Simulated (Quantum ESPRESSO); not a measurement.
**Magnetic state of SrMn2As2 from several starts**

Does SrMn2As2 prefer parallel or opposed moments, or none?

Main program and level: Quantum ESPRESSO 7.5; LDA; plane waves with GBRV 1.5 LDA potentials, no spin-orbit coupling.

**Measured values to reproduce.**

For SrMn2As2, trigonal CaAl2Si2-type (companion study), “Antiferromagnetism in trigonal SrMn2As2 and CaMn2As2 single crystals” (2016, arxiv:1605.02052) quotes earlier work: moment (ordered moment per Mn, collinear AFM in ab plane) 3.6 μB [quoted from a companion neutron diffraction study].

## 1. The structure

The structure is trigonal, space group P-3m1 (No. 164). Conventional cell: a = 4.076 Å, b = 4.076 Å, c = 7.351 Å, α = 90.00°, β = 90.00°, γ = 120.00°. Nearest to Sr lie 6 As at 3.14 Å. Nearest to Mn lie 4 As at 2.43 to 2.48 Å. As has 4 Mn at 2.43 to 2.48 Å and 3 Sr at 3.14 Å nearest. Farther neighbours are not listed.

The cell comes from Materials Project 2023-11-01, a database of computed structures, and need not be the stable phase.

## 2. Run 1 (ferro ++)

The signs are those of the starting moments on the seeded atoms, the atoms that are given a moment.

Input file pw.in:

```
&CONTROL
  calculation = 'scf'
  prefix = 'pwscf'
  outdir = './tmp'
  pseudo_dir = './pseudo'
  disk_io = 'nowf'
/
&SYSTEM
  ibrav = 0
  nat = 5
  ntyp = 3
  ecutwfc = 40
  ecutrho = 280
  nbnd = 38
  occupations = 'smearing'
  smearing = 'fd'
  degauss = 0.00734986
  nspin = 2
  starting_magnetization(1) = 0
  starting_magnetization(2) = 0.2333
  starting_magnetization(3) = 0
/
&ELECTRONS
  conv_thr = 1d-08
  electron_maxstep = 150
  mixing_beta = 0.3
/
ATOMIC_SPECIES
Sr     87.6200 sr_lda_v1.uspp.F.UPF
Mn     54.9380 mn_lda_v1.5.uspp.F.UPF
As     74.9216 as_lda_v1.uspp.F.UPF
CELL_PARAMETERS angstrom
   4.0763099881    0.0000000000    0.0000000000
  -2.0381549941    3.5301880034    0.0000000000
   0.0000000000    0.0000000000    7.3514670000
ATOMIC_POSITIONS crystal
Sr      0.0000000000    0.0000000000    0.0000000000
Mn      0.6666666700    0.3333333300    0.3876830000
Mn      0.3333333300    0.6666666700    0.6123170000
As      0.6666666700    0.3333333300    0.7179570000
As      0.3333333300    0.6666666700    0.2820430000
K_POINTS automatic
8 8 4 0 0 0
```

Launch:

```bash
$ OMP_NUM_THREADS=1 mpirun -n 4 pw.x -nk 4 -in pw.in > pw.out
```

Log:

```text
Program PWSCF v.7.5 starts

     Message from routine setup:
     using ibrav=0 with symmetry is DISCOURAGED, use correct ibrav instead

     K-points division:     npool     =       4
     Subspace diagonalization in iterative solution of the eigenvalue problem:

     G-vector sticks info
     --------------------
     sticks:   dense  smooth     PW     G-vecs:    dense   smooth      PW
     Sum        1147     649    199                56575    24427    3949

     Using Slab Decomposition

     bravais-lattice index     =            0
     lattice parameter (alat)  =       7.7031  a.u.
     unit-cell volume          =     713.8972 (a.u.)^3
     number of atoms/cell      =            5
     number of atomic types    =            3
     number of electrons       =        50.00
     number of Kohn-Sham states=           38
     kinetic-energy cutoff     =      40.0000  Ry
     charge density cutoff     =     280.0000  Ry
     scf convergence threshold =      1.0E-08
     mixing beta               =       0.3000
     number of iterations used =            8  plain     mixing
     Exchange-correlation= SLA  PZ   NOGX NOGC
                           (   1   1   0   0   0   0   0)

     celldm(1)=   7.703109  celldm(2)=   0.000000  celldm(3)=   0.000000
     celldm(4)=   0.000000  celldm(5)=   0.000000  celldm(6)=   0.000000

     crystal axes: (cart. coord. in units of alat)
               a(1) = (   1.000000   0.000000   0.000000 )
               a(2) = (  -0.500000   0.866025   0.000000 )
               a(3) = (   0.000000   0.000000   1.803461 )

     reciprocal axes: (cart. coord. in units 2 pi/alat)
               b(1) = (  1.000000  0.577350 -0.000000 )
               b(2) = (  0.000000  1.154701  0.000000 )
               b(3) = (  0.000000 -0.000000  0.554489 )

     PseudoPot. # 1 for Sr read from file:
     sr_lda_v1.uspp.F.UPF
     Pseudo is Ultrasoft + core correction, Zval = 10.0
     Generated by new atomic code, or converted to UPF format
     Using radial grid of  883 points,  6 beta functions with:
                l(1) =   0
                l(2) =   0
                l(3) =   1
                l(4) =   1
                l(5) =   2
                l(6) =   2
     Q(r) pseudized with  6 coefficients,  rinner =    1.400   1.400   1.400
                                                       1.400   1.400

     PseudoPot. # 2 for Mn read from file:
     mn_lda_v1.5.uspp.F.UPF
     Pseudo is Ultrasoft + core correction, Zval = 15.0
     Generated by new atomic code, or converted to UPF format
     Using radial grid of  859 points,  6 beta functions with:
                l(1) =   0
                l(2) =   0
                l(3) =   1
                l(4) =   1
                l(5) =   2
                l(6) =   2
     Q(r) pseudized with  8 coefficients,  rinner =    0.950   0.950   0.950
                                                       0.950   0.950

     PseudoPot. # 3 for As read from file:
     as_lda_v1.uspp.F.UPF
     Pseudo is Ultrasoft + core correction, Zval =  5.0
     Generated by new atomic code, or converted to UPF format
     Using radial grid of  875 points,  6 beta functions with:
                l(1) =   0
                l(2) =   0
                l(3) =   1
                l(4) =   1
                l(5) =   2
                l(6) =   2
     Q(r) pseudized with  8 coefficients,  rinner =    1.300   1.300   1.300
                                                       1.300   1.300

     atomic species   valence    mass     pseudopotential
     Sr               10.00    87.62000     Sr( 1.00)
     Mn               15.00    54.93800     Mn( 1.00)
     As                5.00    74.92160     As( 1.00)

     Starting magnetic structure
     atomic species   magnetization
     Sr              0.000
     Mn              0.233
     As              0.000

     12 Sym. Ops., with inversion, found

   Cartesian axes

     site n.     atom                  positions (alat units)
         1        Sr     tau(   1) = (   0.0000000   0.0000000   0.0000000  )
         2        Mn     tau(   2) = (   0.5000000   0.2886751   0.6991713  )
         3        Mn     tau(   3) = (  -0.0000000   0.5773503   1.1042900  )
         4        As     tau(   4) = (   0.5000000   0.2886751   1.2948076  )
         5        As     tau(   5) = (  -0.0000000   0.5773503   0.5086536  )

     number of k points=    35  Fermi-Dirac smearing, width (Ry)=  0.0073
                       cart. coord. in units 2pi/alat
        k(    1) = (   0.0000000   0.0000000   0.0000000), wk =   0.0039062
        k(    2) = (   0.0000000   0.0000000   0.1386223), wk =   0.0078125
        k(    3) = (   0.0000000   0.0000000  -0.2772447), wk =   0.0039062
        k(    4) = (   0.0000000   0.1443376   0.0000000), wk =   0.0234375
        k(    5) = (   0.0000000   0.1443376   0.1386223), wk =   0.0234375
        [... 30 further k-points ...]

     Dense  grid:    56575 G-vectors     FFT dimensions: (  45,  45,  75)

     Smooth grid:    24427 G-vectors     FFT dimensions: (  32,  32,  60)

     Check: negative core charge=   -0.000021
     Generating pointlists ...
     new r_m :   0.3174 (alat units)  2.4450 (a.u.) for type    1
     new r_m :   0.2457 (alat units)  1.8927 (a.u.) for type    2
     new r_m :   0.2457 (alat units)  1.8927 (a.u.) for type    3

     Initial potential from superposition of free atoms

     starting charge      48.9724, renormalised to      50.0000

     negative rho (up, down):  3.218E-02 3.219E-02
     Starting wfcs are   47 randomized atomic wfcs

     Self-consistent Calculation

     iteration #  1     ecut=    40.00 Ry     beta= 0.30
     Davidson diagonalization with overlap
     ethr =  1.00E-02,  avg # of iterations =  2.9

     negative rho (up, down):  3.192E-02 3.194E-02

     total energy              =    -572.05730453 Ry
     estimated scf accuracy    <       1.35047024 Ry

     total magnetization       =     5.64 Bohr mag/cell
     absolute magnetization    =     5.91 Bohr mag/cell

     iteration #  2     ecut=    40.00 Ry     beta= 0.30
     Davidson diagonalization with overlap
     ethr =  2.70E-03,  avg # of iterations =  2.3

     negative rho (up, down):  3.190E-02 3.192E-02

     total energy              =    -572.15908680 Ry
     estimated scf accuracy    <       0.95063539 Ry

     total magnetization       =     5.10 Bohr mag/cell
     absolute magnetization    =     5.76 Bohr mag/cell

     iteration #  3     ecut=    40.00 Ry     beta= 0.30
     Davidson diagonalization with overlap
     ethr =  1.90E-03,  avg # of iterations =  1.5

     negative rho (up, down):  3.194E-02 3.198E-02

     total energy              =    -572.29464160 Ry
     estimated scf accuracy    <       0.39711838 Ry

     total magnetization       =     5.99 Bohr mag/cell
     absolute magnetization    =     6.37 Bohr mag/cell

     [... further iterations left out ...]

     iteration # 11     ecut=    40.00 Ry     beta= 0.30
     Davidson diagonalization with overlap
     ethr =  2.53E-08,  avg # of iterations =  2.1

     negative rho (up, down):  3.245E-02 3.252E-02

     total energy              =    -572.33354755 Ry
     estimated scf accuracy    <       0.00000101 Ry

     total magnetization       =     5.35 Bohr mag/cell
     absolute magnetization    =     5.85 Bohr mag/cell

     iteration # 12     ecut=    40.00 Ry     beta= 0.30
     Davidson diagonalization with overlap
     ethr =  2.02E-09,  avg # of iterations =  4.8

     negative rho (up, down):  3.245E-02 3.252E-02

     total energy              =    -572.33354828 Ry
     estimated scf accuracy    <       0.00000007 Ry

     total magnetization       =     5.35 Bohr mag/cell
     absolute magnetization    =     5.85 Bohr mag/cell

     iteration # 13     ecut=    40.00 Ry     beta= 0.30
     Davidson diagonalization with overlap
     ethr =  1.38E-10,  avg # of iterations =  3.3

     negative rho (up, down):  3.245E-02 3.252E-02

     total energy              =    -572.33354831 Ry
     estimated scf accuracy    <       0.00000004 Ry

     total magnetization       =     5.35 Bohr mag/cell
     absolute magnetization    =     5.85 Bohr mag/cell

     iteration # 14     ecut=    40.00 Ry     beta= 0.30
     Davidson diagonalization with overlap
     ethr =  7.93E-11,  avg # of iterations =  2.0

     negative rho (up, down):  3.245E-02 3.252E-02

     Magnetic moment per site  (integrated on atomic sphere of radius R)
     atom   1 (R=0.317)  charge=  8.1459  magn= -0.0003
     atom   2 (R=0.246)  charge= 13.1111  magn=  2.5482
     atom   3 (R=0.246)  charge= 13.1111  magn=  2.5482
     atom   4 (R=0.246)  charge=  2.7059  magn= -0.0786
     atom   5 (R=0.246)  charge=  2.7059  magn= -0.0786

     End of self-consistent calculation

     [... lines left out ...]
     the Fermi energy is     9.2774 ev

!    total energy              =    -572.33354833 Ry
     estimated scf accuracy    <          4.3E-09 Ry
     smearing contrib. (-TS)   =      -0.01150344 Ry
     internal energy E=F+TS    =    -572.32204489 Ry

     The total energy is F=E-TS. E is the sum of the following terms:
     one-electron contribution =    -359.56724088 Ry
     hartree contribution      =     196.52348694 Ry
     xc contribution           =    -133.03512108 Ry
     ewald contribution        =    -276.24316987 Ry

     total magnetization       =     5.35 Bohr mag/cell
     absolute magnetization    =     5.85 Bohr mag/cell

     convergence has been achieved in  14 iterations

=------------------------------------------------------------------------------=
   JOB DONE.
=------------------------------------------------------------------------------=
```

It took 84 s on 4 MPI ranks of Arm Neoverse N1, shared host; peak memory 0.63 GiB; 5.6 min of CPU time.

Spin moment in the atom's sphere by atom:

| atom | spin moment in the atom's sphere (μB) |
| --- | --- |
| Sr1 | 0.00 |
| Mn2 | 2.55 |
| Mn3 | 2.55 |
| As4 | -0.08 |
| As5 | -0.08 |

Read from the output:

| Quantity | Value |
| --- | --- |
| smearing term TS | 0.1565 eV |
| magnetization | 5.346 μB |
| absolute magnetization | 5.847 μB |
| final state | ferromagnetic |

## 3. Run 2, typed as antiferro +−

pw.in, as its differences from that of step 2:

```diff
@@ -10,6 +10,6 @@
   nat = 5
-  ntyp = 3
+  ntyp = 4
   ecutwfc = 40
   ecutrho = 280
-  nbnd = 38
+  nbnd = 34
   occupations = 'smearing'
@@ -20,3 +20,4 @@
   starting_magnetization(2) = 0.2333
-  starting_magnetization(3) = 0
+  starting_magnetization(3) = -0.2333
+  starting_magnetization(4) = 0
 /
@@ -29,3 +30,4 @@
 Sr     87.6200 sr_lda_v1.uspp.F.UPF
-Mn     54.9380 mn_lda_v1.5.uspp.F.UPF
+Mn1    54.9380 mn_lda_v1.5.uspp.F.UPF
+Mn2    54.9380 mn_lda_v1.5.uspp.F.UPF
 As     74.9216 as_lda_v1.uspp.F.UPF
@@ -37,4 +39,4 @@
 Sr      0.0000000000    0.0000000000    0.0000000000
-Mn      0.6666666700    0.3333333300    0.3876830000
-Mn      0.3333333300    0.6666666700    0.6123170000
+Mn1     0.6666666700    0.3333333300    0.3876830000
+Mn2     0.3333333300    0.6666666700    0.6123170000
 As      0.6666666700    0.3333333300    0.7179570000
```

Log:

```text
[banner, memory and clock lines left out]
Program PWSCF v.7.5 starts

     Message from routine setup:
     using ibrav=0 with symmetry is DISCOURAGED, use correct ibrav instead

     bravais-lattice index     =            0
     lattice parameter (alat)  =       7.7031  a.u.
     unit-cell volume          =     713.8972 (a.u.)^3
     number of atoms/cell      =            5
     number of atomic types    =            4
     number of electrons       =        50.00
     number of Kohn-Sham states=           34
     kinetic-energy cutoff     =      40.0000  Ry
     charge density cutoff     =     280.0000  Ry
     scf convergence threshold =      1.0E-08
     mixing beta               =       0.3000
     number of iterations used =            8  plain     mixing
     Exchange-correlation= SLA  PZ   NOGX NOGC
                           (   1   1   0   0   0   0   0)

     celldm(1)=   7.703109  celldm(2)=   0.000000  celldm(3)=   0.000000
     celldm(4)=   0.000000  celldm(5)=   0.000000  celldm(6)=   0.000000

     crystal axes: (cart. coord. in units of alat)
               a(1) = (   1.000000   0.000000   0.000000 )
               a(2) = (  -0.500000   0.866025   0.000000 )
               a(3) = (   0.000000   0.000000   1.803461 )

     reciprocal axes: (cart. coord. in units 2 pi/alat)
               b(1) = (  1.000000  0.577350 -0.000000 )
               b(2) = (  0.000000  1.154701  0.000000 )
               b(3) = (  0.000000 -0.000000  0.554489 )

     PseudoPot. # 1 for Sr read from file:
     sr_lda_v1.uspp.F.UPF
     Pseudo is Ultrasoft + core correction, Zval = 10.0

     PseudoPot. # 2 for Mn read from file:
     mn_lda_v1.5.uspp.F.UPF
     Pseudo is Ultrasoft + core correction, Zval = 15.0

     PseudoPot. # 3 for Mn read from file:
     mn_lda_v1.5.uspp.F.UPF
     Pseudo is Ultrasoft + core correction, Zval = 15.0

     PseudoPot. # 4 for As read from file:
     as_lda_v1.uspp.F.UPF
     Pseudo is Ultrasoft + core correction, Zval =  5.0

     atomic species   valence    mass     pseudopotential
     Sr               10.00    87.62000     Sr( 1.00)
     Mn1              15.00    54.93800     Mn( 1.00)
     Mn2              15.00    54.93800     Mn( 1.00)
     As                5.00    74.92160     As( 1.00)

     Starting magnetic structure
     atomic species   magnetization
     Sr              0.000
     Mn1             0.233
     Mn2            -0.233
     As              0.000

      6 Sym. Ops. (no inversion) found

   Cartesian axes

     site n.     atom                  positions (alat units)
         1        Sr     tau(   1) = (   0.0000000   0.0000000   0.0000000  )
         2        Mn1    tau(   2) = (   0.5000000   0.2886751   0.6991713  )
         3        Mn2    tau(   3) = (  -0.0000000   0.5773503   1.1042900  )
         4        As     tau(   4) = (   0.5000000   0.2886751   1.2948076  )
         5        As     tau(   5) = (  -0.0000000   0.5773503   0.5086536  )

     number of k points=    35  Fermi-Dirac smearing, width (Ry)=  0.0073
                       cart. coord. in units 2pi/alat
        k(    1) = (   0.0000000   0.0000000   0.0000000), wk =   0.0039062
        k(    2) = (   0.0000000   0.0000000   0.1386223), wk =   0.0078125
        k(    3) = (   0.0000000   0.0000000  -0.2772447), wk =   0.0039062
        k(    4) = (   0.0000000   0.1443376   0.0000000), wk =   0.0234375
        k(    5) = (   0.0000000   0.1443376   0.1386223), wk =   0.0234375
        [... 30 further k-points ...]

     Dense  grid:    56575 G-vectors     FFT dimensions: (  45,  45,  75)

     Smooth grid:    24427 G-vectors     FFT dimensions: (  32,  32,  60)

     Check: negative core charge=   -0.000021
     Generating pointlists ...
     new r_m :   0.3174 (alat units)  2.4450 (a.u.) for type    1
     new r_m :   0.2457 (alat units)  1.8927 (a.u.) for type    2
     new r_m :   0.2457 (alat units)  1.8927 (a.u.) for type    3
     new r_m :   0.2457 (alat units)  1.8927 (a.u.) for type    4

     Initial potential from superposition of free atoms

     starting charge      48.9724, renormalised to      50.0000

     negative rho (up, down):  3.218E-02 3.218E-02
     Starting wfcs are   47 randomized atomic wfcs

     Self-consistent Calculation

     iteration #  1     ecut=    40.00 Ry     beta= 0.30
     Davidson diagonalization with overlap
     ethr =  1.00E-02,  avg # of iterations =  2.0

     negative rho (up, down):  3.194E-02 3.194E-02

     total energy              =    -572.11367293 Ry
     estimated scf accuracy    <       1.28699883 Ry

     total magnetization       =     0.00 Bohr mag/cell
     absolute magnetization    =     6.78 Bohr mag/cell

     iteration #  2     ecut=    40.00 Ry     beta= 0.30
     Davidson diagonalization with overlap
     ethr =  2.57E-03,  avg # of iterations =  2.0

     negative rho (up, down):  3.193E-02 3.193E-02

     total energy              =    -572.22689784 Ry
     estimated scf accuracy    <       0.67970882 Ry

     total magnetization       =    -0.00 Bohr mag/cell
     absolute magnetization    =     6.39 Bohr mag/cell

     [... further iterations left out ...]

     iteration # 14     ecut=    40.00 Ry     beta= 0.30
     Davidson diagonalization with overlap
     ethr =  4.46E-10,  avg # of iterations =  4.1

     negative rho (up, down):  3.253E-02 3.253E-02

     total energy              =    -572.36183645 Ry
     estimated scf accuracy    <       0.00000005 Ry

     total magnetization       =    -0.00 Bohr mag/cell
     absolute magnetization    =     7.12 Bohr mag/cell

     iteration # 15     ecut=    40.00 Ry     beta= 0.30
     Davidson diagonalization with overlap
     ethr =  1.02E-10,  avg # of iterations =  3.0

     negative rho (up, down):  3.253E-02 3.253E-02

     Magnetic moment per site  (integrated on atomic sphere of radius R)
     atom   1 (R=0.317)  charge=  8.1417  magn= -0.0000
     atom   2 (R=0.246)  charge= 13.0936  magn=  3.1116
     atom   3 (R=0.246)  charge= 13.0937  magn= -3.1116
     atom   4 (R=0.246)  charge=  2.7319  magn=  0.0119
     atom   5 (R=0.246)  charge=  2.7319  magn= -0.0119

     End of self-consistent calculation

     [... lines left out ...]
     the Fermi energy is     9.4558 ev

!    total energy              =    -572.36183647 Ry
     estimated scf accuracy    <          5.3E-09 Ry
     smearing contrib. (-TS)   =      -0.00678297 Ry
     internal energy E=F+TS    =    -572.35505350 Ry

     The total energy is F=E-TS. E is the sum of the following terms:
     one-electron contribution =    -359.28438113 Ry
     hartree contribution      =     196.36648813 Ry
     xc contribution           =    -133.19399062 Ry
     ewald contribution        =    -276.24316987 Ry

     total magnetization       =     0.00 Bohr mag/cell
     absolute magnetization    =     7.12 Bohr mag/cell

     convergence has been achieved in  15 iterations
```

Wall time 84 s (4 MPI ranks); peak memory 0.64 GiB.

Spin moment in the atom's sphere by atom:

| atom | spin moment in the atom's sphere (μB) |
| --- | --- |
| Sr1 | 0.00 |
| Mn2 | 3.11 |
| Mn3 | -3.11 |
| As4 | 0.01 |
| As5 | -0.01 |

Numbers from this step:

| Item | Value |
| --- | --- |
| smearing term TS | 0.09229 eV |
| magnetization | 0 μB |
| absolute magnetization | 7.124 μB |
| final state | antiferromagnetic |

[end of part 1 of 2]

[Logs and program files are shortened in this print: banners, set-up blocks, solver, clock and traceback lines can be left out without a mark of their own.]

[Logs are printed without paths, hosts, clocks, repeated set-up lines and the standing remarks that a program may print on its own settings, such as how far it seeks lower states.]

[Hosts, paths, dates, database ids (printed as entryN), source tags and the programs' standing remarks are cut or masked in the printed files.]

[Where a cell is said to come from a database of computed structures, the database is the Materials Project.]
